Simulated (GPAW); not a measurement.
## Quasiparticle gap of BN (R3m) in GPAW

Wanted: ground state, empty states, screening and self-energy for BN (R3m).

Main program and level: GPAW 26.7.0; LDA and many-body steps on it, plane waves.

Report form: the programs' logs are mostly left out.

### 1. The starting structure

The structure is trigonal, space group R3m (No. 160). The conventional cell has a = 2.502 Å, b = 2.502 Å, c = 10.119 Å, α = 90.00°, β = 90.00°, γ = 120.00°. Nearest to B lie 3 N at 1.44 Å. Nearest to N lie 3 B at 1.44 Å. Farther neighbours and most contacts between anions are not listed.

The cell and positions are those that the Materials Project relaxed with its own functionals (PBE, PBE+U or r2SCAN), kept fixed. This is not the form that BN usually takes at ambient conditions.

### 2. Ground state

This step: GPAW 26.7.0; DFT, LDA, plane waves, PAW.

The ground-state density comes first.

The input, run.py:

```python
import json
import numpy as np
from gpaw.mpi import world
from ase import Atoms
from gpaw import GPAW, PW, FermiDirac

atoms = Atoms(['B', 'N'],
    cell=[[1.2511217832, 0.7223354983, 3.3729344033],
      [-1.2511217832, 0.7223354983, 3.3729344033],
      [0.0000000000, -1.4446709967, 3.3729344033]],
    scaled_positions=[[0.9996712000, 0.9996712000, 0.9996712000],
      [0.3327618000, 0.3327618000, 0.3327618000]],
    pbc=(True, True, True))
calc = GPAW(mode=PW(600),
    xc='LDA',
    kpts={'size': (10, 10, 10), 'gamma': True},
    occupations=FermiDirac(0.001),
    nbands=-7,
    convergence={'density': 1e-6, 'bands': -3},
    maxiter=100,
    txt='gs.txt')
atoms.calc = calc
res = {'energy': atoms.get_potential_energy()}
kpts = calc.get_ibz_k_points()
res['kpts'] = kpts
res['eigenvalues'] = [calc.get_eigenvalues(kpt=k) for k in range(len(kpts))]
res['n_electrons'] = calc.get_number_of_electrons()
calc.write('gs.gpw')

if world.rank == 0:
    with open('result.json', 'w') as f:
        json.dump(res, f, default=lambda x: x.tolist())
```

On the command line:

```sh
$ mpirun -n 8 gpaw python run.py
```

Elapsed: 6.3 s, on 8 MPI ranks of AMD EPYC 7B13 (Zen 3), shared host; peak memory 1.2 GiB.

Numbers from this step:

```
total energy               : -19.17 eV
gap                        : 4.058 eV
k of the valence top       : 0.3, 0, -0.3
k of the conduction bottom : 0.5, 0.5, 0
least direct gap           : 4.749 eV
```

The gap is indirect, with the least direct gap 0.69 eV higher.

### 3. Bands along the symmetry lines

Levels along a band path, at the cheap level, show where the edges lie and whether the meshes to come will hold them.

The input, run.py:

```python
import json
import numpy as np
from gpaw.mpi import world
from gpaw import GPAW

path = [[0.000000, 0.000000, 0.000000],
    [-0.062500, -0.062500, -0.062500],
    [-0.125000, -0.125000, -0.125000],
    [-0.187500, -0.187500, -0.187500],
    [-0.250000, -0.250000, -0.250000],
    [-0.312500, -0.312500, -0.312500],
    [-0.375000, -0.375000, -0.375000],
    [-0.437500, -0.437500, -0.437500],
    [-0.500000, -0.500000, -0.500000],
    [-0.500000, -0.462155, -0.537845],
    [-0.500000, -0.424310, -0.575690],
    [-0.500000, -0.386466, -0.613534],
    [-0.500000, -0.348621, -0.651379],
    [-0.500000, -0.310776, -0.689224],
    [-0.500000, -0.272931, -0.727069],
    [-0.500000, -0.235087, -0.764913],
    [-0.500000, -0.197242, -0.802758],
    [-0.197242, 0.197242, -0.500000],
    [-0.172587, 0.172587, -0.500000],
    [-0.147931, 0.147931, -0.500000],
    [-0.123276, 0.123276, -0.500000],
    [-0.098621, 0.098621, -0.500000],
    [-0.073966, 0.073966, -0.500000],
    [-0.049310, 0.049310, -0.500000],
    [-0.024655, 0.024655, -0.500000],
    [0.000000, 0.000000, -0.500000],
    [0.000000, 0.000000, -0.437500],
    [0.000000, 0.000000, -0.375000],
    [0.000000, 0.000000, -0.312500],
    [0.000000, 0.000000, -0.250000],
    [0.000000, 0.000000, -0.187500],
    [0.000000, 0.000000, -0.125000],
    [0.000000, 0.000000, -0.062500],
    [0.000000, 0.000000, 0.000000],
    [0.000000, 0.043578, -0.043578],
    [0.000000, 0.087155, -0.087155],
    [0.000000, 0.130733, -0.130733],
    [0.000000, 0.174310, -0.174310],
    [0.000000, 0.217888, -0.217888],
    [0.000000, 0.261466, -0.261466],
    [0.000000, 0.305043, -0.305043],
    [-0.000000, 0.348621, -0.348621],
    [-0.348621, 0.000000, -0.651379],
    [-0.367543, 0.000000, -0.632457],
    [-0.386466, 0.000000, -0.613534],
    [-0.405388, 0.000000, -0.594612],
    [-0.424310, 0.000000, -0.575690],
    [-0.443233, 0.000000, -0.556767],
    [-0.462155, 0.000000, -0.537845],
    [-0.481078, 0.000000, -0.518922],
    [-0.500000, 0.000000, -0.500000],
    [-0.437500, 0.000000, -0.437500],
    [-0.375000, 0.000000, -0.375000],
    [-0.312500, 0.000000, -0.312500],
    [-0.250000, 0.000000, -0.250000],
    [-0.187500, 0.000000, -0.187500],
    [-0.125000, 0.000000, -0.125000],
    [-0.062500, 0.000000, -0.062500],
    [0.000000, 0.000000, 0.000000]]
calc = GPAW('gs.gpw').fixed_density(kpts=path,
    symmetry='off',
    nbands=14,
    convergence={'bands': 10},
    txt='bands.txt')
res = {}
kpts = calc.get_ibz_k_points()
res['kpts'] = kpts
res['eigenvalues'] = [calc.get_eigenvalues(kpt=k) for k in range(len(kpts))]
res['n_electrons'] = calc.get_number_of_electrons()

if world.rank == 0:
    with open('result.json', 'w') as f:
        json.dump(res, f, default=lambda x: x.tolist())
```

On the command line:

```sh
$ mpirun -n 8 gpaw python run.py
```

Elapsed: 4.7 s, on 8 MPI ranks; peak memory 1.3 GiB; 36 s of CPU time.

This step gave:

* gap: 4.040 eV
* k of the valence top: 0, 0.305, -0.305
* k of the conduction bottom: -0.5, 0, -0.5
* least direct gap: 4.590 eV

The gap is 4.040 eV, −0.018 eV from the run before at this level.

The electronic bands at the labelled points (eV, zero at the top of the highest filled band; v1 is the highest filled band, c1 the lowest empty one):

| point | v4 | v3 | v2 | v1 | c1 | c2 | c3 | c4 |
| --- | --- | --- | --- | --- | --- | --- | --- | --- |
| Γ | -17.65 | -4.26 | -1.34 | -1.34 | 4.79 | 11.52 | 11.52 | 12.93 |
| halfway | -17.51 | -5.40 | -1.35 | -1.35 | 7.11 | 11.49 | 11.49 | 12.74 |
| T | -17.37 | -6.30 | -1.36 | -1.36 | 9.78 | 11.45 | 11.45 | 12.26 |
| halfway | -16.13 | -5.01 | -4.48 | -3.60 | 8.37 | 11.92 | 13.22 | 14.49 |
| H2 | -13.87 | -8.03 | -6.87 | -0.44 | 4.63 | 12.06 | 13.83 | 15.73 |
| jump to H0 | -13.87 | -8.03 | -6.87 | -0.44 | 4.63 | 12.06 | 13.83 | 15.73 |
| halfway | -14.09 | -8.53 | -5.85 | -0.23 | 4.93 | 11.50 | 13.47 | 14.15 |
| L | -14.43 | -8.95 | -4.13 | -0.66 | 5.08 | 9.83 | 12.66 | 14.63 |
| halfway | -16.46 | -5.10 | -2.96 | -2.96 | 6.84 | 9.53 | 11.25 | 15.99 |
| Γ | -17.65 | -4.26 | -1.34 | -1.34 | 4.79 | 11.52 | 11.52 | 12.93 |
| halfway | -15.97 | -5.74 | -4.11 | -2.20 | 7.52 | 8.24 | 12.56 | 14.99 |
| S0 | -13.81 | -8.03 | -7.03 | -0.17 | 4.45 | 11.99 | 13.58 | 16.11 |
| jump to S2 | -13.81 | -8.03 | -7.03 | -0.17 | 4.45 | 11.99 | 13.58 | 16.11 |
| halfway | -14.16 | -8.58 | -5.33 | -0.91 | 4.21 | 11.42 | 13.38 | 16.64 |
| F | -14.36 | -8.82 | -4.19 | -1.26 | 4.04 | 9.84 | 13.83 | 17.14 |
| halfway | -16.41 | -5.06 | -3.34 | -2.99 | 7.30 | 9.51 | 11.26 | 15.95 |
| Γ | -17.65 | -4.26 | -1.34 | -1.34 | 4.79 | 11.52 | 11.52 | 12.93 |

### 4. Empty states on the mesh, 8×8×8 mesh, 225 bands

The sums over transitions need many empty states on a uniform mesh; this step solves for them.

The input, run.py:

```python
import json
import numpy as np
from gpaw.mpi import world
from gpaw import GPAW

calc = GPAW('gs.gpw').fixed_density(kpts={'size': (8, 8, 8), 'gamma': True},
    parallel={'domain': 1, 'band': 1},
    txt='nscf.txt')
calc.diagonalize_full_hamiltonian(nbands=225)
calc.write('full.gpw', mode='all')
res = {}
kpts = calc.get_ibz_k_points()
res['kpts'] = kpts
res['eigenvalues'] = [calc.get_eigenvalues(kpt=k) for k in range(len(kpts))]
res['n_electrons'] = calc.get_number_of_electrons()

if world.rank == 0:
    with open('result.json', 'w') as f:
        json.dump(res, f, default=lambda x: x.tolist())
```

On the command line:

```sh
$ mpirun -n 8 gpaw python run.py
```

The job ended after 8.3 s (8 MPI ranks; peak memory 1.6 GiB).

Numbers from this step:

```
gap                                                           : 4.106 eV
k of the valence top                                          : 0.5, 0.125, -0.125
k of the conduction bottom                                    : 0.5, 0.5, 0
least direct gap                                              : 4.809 eV
k points computed                                             : 65
lowest point of the top converged band, above the valence top : 285.7637 eV
```

On this mesh the gap is 4.106 eV. The earlier step found 4.058 eV, so this mesh misses an edge.

### 5. Screening and self-energy, 8×8×8 mesh, 100 bands, screening to 180 eV

G0W0 replaces the xc potential by the self-energy, built once from these orbitals. Only a window of levels is corrected, while the sums run over the empty bands that the input names.

This step: G0W0 on LDA, plane waves, PAW.

The input, run.py:

```python
import json
import numpy as np
from gpaw.mpi import world
from gpaw.response.g0w0 import G0W0

gw = G0W0('full.gpw',
    filename='gw',
    kpts=[0, 22, 45, 60],
    bands=(2, 6),
    ecut=180,
    nbands=100,
    integrate_gamma='WS',
    ppa=True)
gw.calculate()
res = {mode: {k: v for k, v in r.items() if k != 'sigma_eskwn'}
       for mode, r in gw.all_results.items()}

if world.rank == 0:
    with open('result.json', 'w') as f:
        json.dump(res, f, default=lambda x: x.tolist())
```

On the command line:

```sh
$ mpirun -n 8 gpaw python run.py
```

It took 5.1 min on 8 MPI ranks; peak memory 2.4 GiB; 41 min of CPU time.

Numbers from this step:

- G0W0 gap on the mesh: 5.809 eV
- least direct G0W0 gap on the computed points: 6.654 eV
- Z at the valence top: 0.8004
- Z at the conduction bottom: 0.8371
- starting gap on the mesh: 4.106 eV
- k of the valence top: 0.5, 0.125, -0.125
- k of the conduction bottom: 0.5, 0.5, 0

The gap on the mesh goes from 4.11 eV to 5.81 eV, a correction of +1.70 eV. The start differs from the 4.06 eV found before because the two sample other k points.

Limits: finite bands, cutoff and mesh. v1 is the top filled band, c1 the lowest empty one. Levels before and after the correction, in eV, zero at the valence-band top of each column:

|  | conduction bottom | valence top |
| --- | --- | --- |
| Kohn-Sham | 4.11 | 0.00 |
| G0W0 | 5.81 | 0.00 |

|  | level | energy (eV) |
| --- | --- | --- |
| Kohn-Sham | (0.5 0.125 -0.125) v2 | -6.434 |
| Kohn-Sham | (0.5 0.125 -0.125) v1 | 0.000 |
| Kohn-Sham | (0.5 0.125 -0.125) c1 | 4.819 |
| Kohn-Sham | (0.5 0.125 -0.125) c2 | 11.639 |
| Kohn-Sham | (0.5 0.5 0) v2 | -4.128 |
| Kohn-Sham | (0.5 0.5 0) v1 | -1.189 |
| Kohn-Sham | (0.5 0.5 0) c1 | 4.106 |
| Kohn-Sham | (0.5 0.5 0) c2 | 9.906 |
| G0W0 | (0.5 0.125 -0.125) v2 | -7.209 |
| G0W0 | (0.5 0.125 -0.125) v1 | 0.000 |
| G0W0 | (0.5 0.125 -0.125) c1 | 6.672 |
| G0W0 | (0.5 0.125 -0.125) c2 | 13.336 |
| G0W0 | (0.5 0.5 0) v2 | -4.582 |
| G0W0 | (0.5 0.5 0) v1 | -1.358 |
| G0W0 | (0.5 0.5 0) c1 | 5.809 |
| G0W0 | (0.5 0.5 0) c2 | 11.876 |

### 6. Where the time went

Times are wall times on 8 MPI ranks of AMD EPYC 7B13 (Zen 3), shared host, good to a factor of about two.

| step | time | share | memory (GiB) |
| --- | --- | --- | --- |
| ground state | 6.3 s | 2 % | 1.2 |
| bands along the symmetry lines | 4.7 s | 1 % | 1.3 |
| empty states on the mesh | 8.3 s | 3 % | 1.6 |
| screening and self-energy | 5.1 min | 94 % | 2.4 |

### 7. Summary of results

```json
{
 "LDA gap": "4.04 eV, indirect",
 "G0W0 gap on the mesh": "5.81 eV",
 "G0W0 gap over the zone (rigid shift)": "5.74 eV",
 "GW settings": "8×8×8 mesh, 100 bands, screening to 180 eV, Godby-Needs plasmon pole",
 "known limits": "not at the basis limit"
}
```

G0W0 moves the gap on the mesh from 4.11 eV to 5.81 eV (+1.70 eV), with Z of 0.80 and 0.84 at the edges. The mesh misses the band edges by 0.07 eV in all; a rigid shift gives 5.74 eV for the zone. The dearest step here is «screening and self-energy». Bands and cutoff are finite, so the gap is not at the basis limit. The miss can reach some tenths of an eV and take either sign; the mesh is an error of its own. These stock PAW sets were not made for GW. A denser mesh or path gives a starting gap of 4.04 eV: the GW mesh misses a band edge, so its gaps are not the fundamental one.

[Paths, hosts, dates, memory and timing lines, banners, echoed tables and standing remarks are left out of the program output.]

[Logs are printed without paths, hosts, clocks, repeated set-up lines and the standing remarks that a program may print on its own settings, such as how far it seeks lower states.]

[Runs of the session that timed out or met a known fault of the program may be left out.]

[Hosts, paths, dates, database ids (printed as entryN), source tags and the programs' standing remarks are cut or masked in the printed files.]
